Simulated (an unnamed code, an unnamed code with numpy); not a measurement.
# Carriers in GaAs, part 2 of 2

Wanted: the gap, valleys, effective masses and constant-relaxation-time transport of GaAs.

unnamed code; DFT r2SCAN, scalar-relativistic, plane waves, PAW; PAW set soft_1.

So far, gap on the ground-state mesh (eV): step 2 (a first look on a coarse mesh) 1.02; step 3 (relaxing cell and atoms, k-mesh 8×8×8, smearing width 0.02 eV) 0.970; step 8 (k-mesh 8×8×8, smearing width 0.01 eV, other band count) 0.970.

### Step 9. Boltzmann transport at constant relaxation time

The bands are interpolated by star functions and summed on a fine mesh. With rigid bands and one relaxation time τ, the Seebeck coefficient is free of τ and the conductivities scale with it.

This step: DFT r2SCAN, scalar-relativistic, plane waves, PAW; PAW set soft_1 (unnamed code with numpy post-processing).

Numbers from this step:

- hole density-of-states mass at 300 K: 1.09 m_e, all valleys
- electron density-of-states mass at 300 K: 0.0606 m_e, all valleys; rough where light
- gap used: 0.9699 eV

Rigid bands, constant relaxation time; rows that the mesh does not resolve are left out; x, y and z agree. Transport, by row, the first 40 of 43 rows:

```tsv
T (K)	doping (cm^-3, + holes)	mu - E_VBM (eV)	S x (uV/K)	sigma/tau x (1/(Ω m s))	kappa_e/tau x (W/(m K s))	S² sigma/tau x (W/(m K² s))	R_H, B along z (cm³/C)	Lorenz number (1e-8 V²/K²)	conductivity mass (m_e)	minority/majority carriers	mean S with tau ~ 1/DOS (uV/K)
300	-1.00e21	1.759	-31.5	1.30e20	9.55e14	1.29e11	-0.00515	2.46	0.217	8.00e-32	15.1
300	-3.00e20	1.55	-44.8	4.84e19	3.41e14	9.71e10	-0.0179	2.35	0.175	8.70e-28	-21.4
300	-1.00e20	1.435	-74.7	1.90e19	1.39e14	1.06e11	-0.0579	2.43	0.148	2.30e-25	22.4
300	-3.00e19	1.345	-69	7.49e18	6.97e13	3.57e10	-0.207	3.1	0.113	2.40e-23	50.2
300	1.00e17	0.1461	734	7.20e15	4.39e10	3.88e9	77.2	2.03	0.391	5.40e-14	659.5
300	1.00e18	0.0863	535.9	7.21e16	4.39e11	2.07e10	7.71	2.03	0.391	5.40e-16	461.6
300	3.00e18	0.0573	441.8	2.17e17	1.32e12	4.24e10	2.56	2.03	0.39	5.80e-17	368.2
300	1.00e19	0.0242	340.1	7.30e17	4.40e12	8.45e10	0.756	2.01	0.386	4.90e-18	268.7
300	3.00e19	-0.0095	250.6	2.24e18	1.32e13	1.41e11	0.242	1.96	0.378	4.40e-19	186.9
300	1.00e20	-0.0567	157.6	7.80e18	4.42e13	1.94e11	0.0665	1.89	0.361	2.10e-20	120.5
300	3.00e20	-0.1266	79.5	2.38e19	1.48e14	1.51e11	0.02	2.07	0.355	4.70e-22	60.6
300	1.00e21	-0.2835	35.6	7.04e19	5.09e14	8.92e10	0.00547	2.41	0.401	3.30e-25	17.3
600	-1.00e21	1.742	-60.8	1.26e20	1.88e15	4.66e11	-0.00521	2.49	0.224	2.10e-16	9.5
600	-3.00e20	1.537	-88.7	4.70e19	6.63e14	3.70e11	-0.0181	2.35	0.18	3.80e-14	-12.6
600	-1.00e20	1.409	-126.8	1.84e19	2.90e14	2.95e11	-0.059	2.63	0.153	1.30e-12	51.4
600	-3.00e19	1.295	-130	7.03e18	1.50e14	1.19e11	-0.215	3.56	0.12	4.10e-11	21.2
600	-1.00e19	1.176	-118.2	3.05e18	5.92e13	4.26e10	-0.647	3.23	0.0924	1.20e-9	-42.9
600	-1.00e18	0.9752	-240.9	3.82e17	5.21e12	2.22e10	-6.38	2.27	0.0738	5.90e-7	-190.9
600	-1.00e17	0.8441	-430.4	3.93e16	5.08e11	7.28e9	-63.7	2.16	0.0718	7.50e-5	-381.1
600	1.00e17	0.3528	815.6	7.62e15	8.61e10	5.07e9	64.8	1.88	0.37	7.70e-5	717.8
600	1.00e18	0.2336	618	7.62e16	7.84e11	2.91e10	6.5	1.72	0.37	7.70e-7	566.7
600	3.00e18	0.1764	523.5	2.29e17	2.35e12	6.27e10	2.16	1.71	0.37	8.40e-8	472.8
600	1.00e19	0.113	420	7.63e17	7.86e12	1.35e11	0.647	1.72	0.369	7.40e-9	370.4
600	3.00e19	0.0527	326.2	2.30e18	2.38e13	2.44e11	0.213	1.73	0.368	7.70e-10	279.1
600	1.00e20	-0.0212	225.2	7.69e18	8.16e13	3.90e11	0.0621	1.77	0.366	5.50e-11	184.9
600	3.00e20	-0.1104	138.8	2.28e19	2.64e14	4.40e11	0.0197	1.93	0.37	3.30e-12	105
600	1.00e21	-0.2751	71.1	6.98e19	9.46e14	3.53e11	0.00544	2.26	0.404	4.10e-14	40.2
900	-1.00e21	1.717	-91	1.22e20	2.70e15	1.01e12	-0.00527	2.47	0.232	4.30e-11	2.6
900	-3.00e20	1.51	-129.9	4.49e19	9.87e14	7.58e11	-0.0185	2.44	0.188	2.10e-9	9.8
900	-1.00e20	1.367	-172.6	1.74e19	4.41e14	5.19e11	-0.0605	2.81	0.162	3.90e-8	28.8
900	-3.00e19	1.232	-195.7	6.41e18	2.11e14	2.46e11	-0.222	3.66	0.132	7.50e-7	-22.5
900	-1.00e19	1.112	-214.9	2.60e18	9.06e13	1.20e11	-0.685	3.88	0.109	1.10e-5	-84.7
900	-3.00e18	0.9917	-271.8	8.87e17	2.92e13	6.55e10	-2.28	3.65	0.0953	1.70e-4	-166.3
900	-1.00e18	0.8954	-349.2	3.11e17	1.01e13	3.79e10	-6.8	3.59	0.0907	0.0017	-250.1
900	-1.00e17	0.7225	-478.9	3.81e16	3.66e12	8.74e9	-54.6	10.7	-	0.14	-430.8
900	1.00e17	0.569	274.6	1.38e16	7.27e12	1.04e9	-37.7	58.3	-	0.14	-560.6
900	1.00e18	0.4017	652.9	7.56e16	2.46e12	3.22e10	5.74	3.62	0.374	0.0019	189.1
900	3.00e18	0.3164	569.3	2.25e17	3.93e12	7.28e10	2.01	1.94	0.376	2.10e-4	458.1
900	1.00e19	0.222	467	7.48e17	1.18e13	1.63e11	0.606	1.75	0.377	1.80e-5	414
900	3.00e19	0.1341	373	2.24e18	3.52e13	3.12e11	0.201	1.74	0.377	2.00e-6	325.9
```

Mean of the diagonal. The Seebeck coefficient by p-type doping:

```tsv
p-type doping (cm^-3)	300 K (μV/K)	600 K (μV/K)	900 K (μV/K)
1.0e17	734	816	275
1.0e18	536	618	653
3.0e18	442	524	569
1.0e19	340	420	467
3.0e19	251	326	373
1.0e20	158	225	271
3.0e20	79.5	139	183
1.0e21	35.6	71.1	103
```

Density of states against energy, zero at the valence-band maximum; read off at these points:

energy (eV), density of states (states/eV/cell) and a bar:
```
    -1.50       1.22 ###########################
    -1.48       1.35 ##############################
    -1.40       1.31 #############################
    -1.30       1.27 ############################
    -1.20       1.22 ###########################
    -1.10       0.96 #####################
    -1.00       0.77 #################
    -0.90       0.65 ##############
    -0.80       0.60 #############
    -0.70       0.50 ###########
    -0.60       0.46 ##########
    -0.50       0.34 ########
    -0.40       0.32 #######
    -0.30       0.25 #####
    -0.20       0.21 #####
    -0.10       0.14 ###
     0.00       0.01 
     0.10       0.00 
     0.20       0.00 
     0.30       0.00 
     0.40       0.00 
     0.50       0.00 
     0.60       0.00 
     0.70       0.00 
     0.80       0.00 
     0.90       0.00 
     1.00       0.00 
     1.10       0.00 
     1.20       0.00 
     1.30       0.00 
     1.40       0.05 #
     1.50       0.07 #
     1.60       0.12 ###
     1.70       0.15 ###
     1.80       0.29 ######
     1.90       0.44 ##########
     2.00       0.57 #############
     2.10       0.72 ################
     2.20       0.80 ##################
     2.30       0.96 #####################
     2.40       1.13 #########################
```

The hot, lightly doped rows show conduction by both carriers. Its onset is set by the gap, which a semilocal level does not get right.

Settings: bands on 18×18×18 points, 1247 star functions (5 a point), sums on 108×108×108; no shift of the gap.

The thermal density-of-states mass of electrons, 0.061 mₑ, differs from 0.051 mₑ from the curvature and the valley count: the sum on the mesh is rough for so light a band.

### Step 10. Outcome

| Item | Value |
| --- | --- |
| gap | 0.970 eV, direct |
| valence-band maximum | Γ |
| conduction-band minimum | Γ |
| electron masses (mₑ) | 0.0512, 0.0512, 0.0512 |
| hole masses along [100], from the top branch down (mₑ) | 0.341, 0.341, 0.0507 |
| hole masses along [111], from the top branch down (mₑ) | 0.794, 0.794, 0.0434 |
| Seebeck coefficient at 300 K, p-type 1e19 cm⁻³ (x, y, z) | 340, 340, 340 µV/K |

In words: GaAs has a direct gap of 0.97 eV at this level, from Γ to Γ, with conductivity masses of 0.051 mₑ (from the curvature) for electrons and 0.39 mₑ (thermal average) for holes. The conduction valley is nearly isotropic. It turns non-parabolic quickly (1.1 per eV), so the mass rises with filling. The valence top is 3-fold degenerate, so holes have several branches whose masses depend on direction. Spin–orbit coupling, left out here, would split a branch off, which lowers the hole density of states and the p-type Seebeck coefficient. At 1e20 cm⁻³ and 300 K the power factor over τ is larger for holes, by a factor of 1.8; equal relaxation times are assumed, which favours heavy bands. At low doping and high temperature, carriers excited across this gap cut the Seebeck coefficient and raise the Lorenz number. In a two-band k·p picture mₑ/m* = 1 + E_P/E_g, which gives a Kane energy of 18 eV: the mass scales with the gap, so a level that opens the gap makes the electrons heavier. Between 1e17 and 1e18 cm⁻³ the Seebeck coefficient of holes falls by 198 µV/K, the (k/e) ln 10 = 198 µV/K a decade of a non-degenerate gas. Semilocal functionals usually give gaps that are too small, and light masses that are too light along with them. Spin–orbit coupling is left out, which can shift and split bands of the heavier elements. The PAW files were made for PBE, whichever functional acts on the valence electrons.

Calculation against experiment:

```
                  quantity  measured           r2SCAN
    lattice constant a (Å)     5.653   5.665 (+0.2 %)
band gap (direct gap) (eV)     1.418  0.97 (-0.45 eV)
```

Measured values from pmc:9457441 (2022) and arxiv:0805.2212 (2008).

**Verdict.** The lattice constant a is off by +0.2 %: good agreement. The band gap is off by -0.45 eV: a clear miss. Local and semilocal functionals usually give gaps below the measured ones. An optical gap can lie under the band gap by the exciton's binding. Zero-point and thermal motion shift the measured gap. The grades are ours: good and fair within 0.7 and 1.5 % for the lattice constant a. For lattice constants the calculation has a static lattice, without zero-point motion or thermal expansion.

Wall times in the study that this comes from, which may hold more runs than are used here (unnamed code, GaAs, 2 atoms), all on 4 threads of Arm Neoverse V2, shared host:

| run | level | k-mesh | cutoff | dense mesh | runs | wall time |
| --- | --- | --- | --- | --- | --- | --- |
| SCF | r2SCAN | 6×6×6 | 500 eV | – | 1 | 1.4 s |
| cell relaxation | r2SCAN | 8×8×8 | 500 eV | – | 2 | 4.2 to 7.6 s each |
| SCF, dense-mesh levels and bands, from a saved state | r2SCAN | 8×8×8 | 500 eV | 18×18×18 | 1 | 8 s |
| SCF and states at listed k-points, from a saved state | r2SCAN | 8×8×8 | 500 eV | – | 3 | 2.5 to 8.5 s each |
| SCF | r2SCAN, spin-orbit | 8×8×8 | 500 eV | – | 1 | 9.5 s |
| SCF, dense-mesh levels and bands, from a saved state | r2SCAN, spin-orbit | 8×8×8 | 500 eV | 18×18×18 | 1 | 46 s |
| SCF and states at listed k-points, from a saved state | r2SCAN, spin-orbit | 8×8×8 | 500 eV | – | 3 | 10 to 41 s each |
| SCF | PBEsol | 8×8×8 | 420 eV | – | 1 | 1.4 s |
| SCF, dense-mesh levels and bands, from a saved state | PBEsol | 8×8×8 | 420 eV | 18×18×18 | 1 | 5 s |
| SCF and states at listed k-points, from a saved state | PBEsol | 8×8×8 | 420 eV | – | 3 | 1.4 to 5.1 s each |

Each time is that of one step. Some steps read the files of earlier runs, which need not all be listed here.

[Launcher and loader lines and one remark on files are left out of these logs.]

[Logs are printed without paths, hosts, clocks, repeated set-up lines and the standing remarks that a program may print on its own settings, such as how far it seeks lower states.]

[Hosts, paths, dates, database ids (printed as entryN), source tags and the programs' standing remarks are cut or masked in the printed files.]
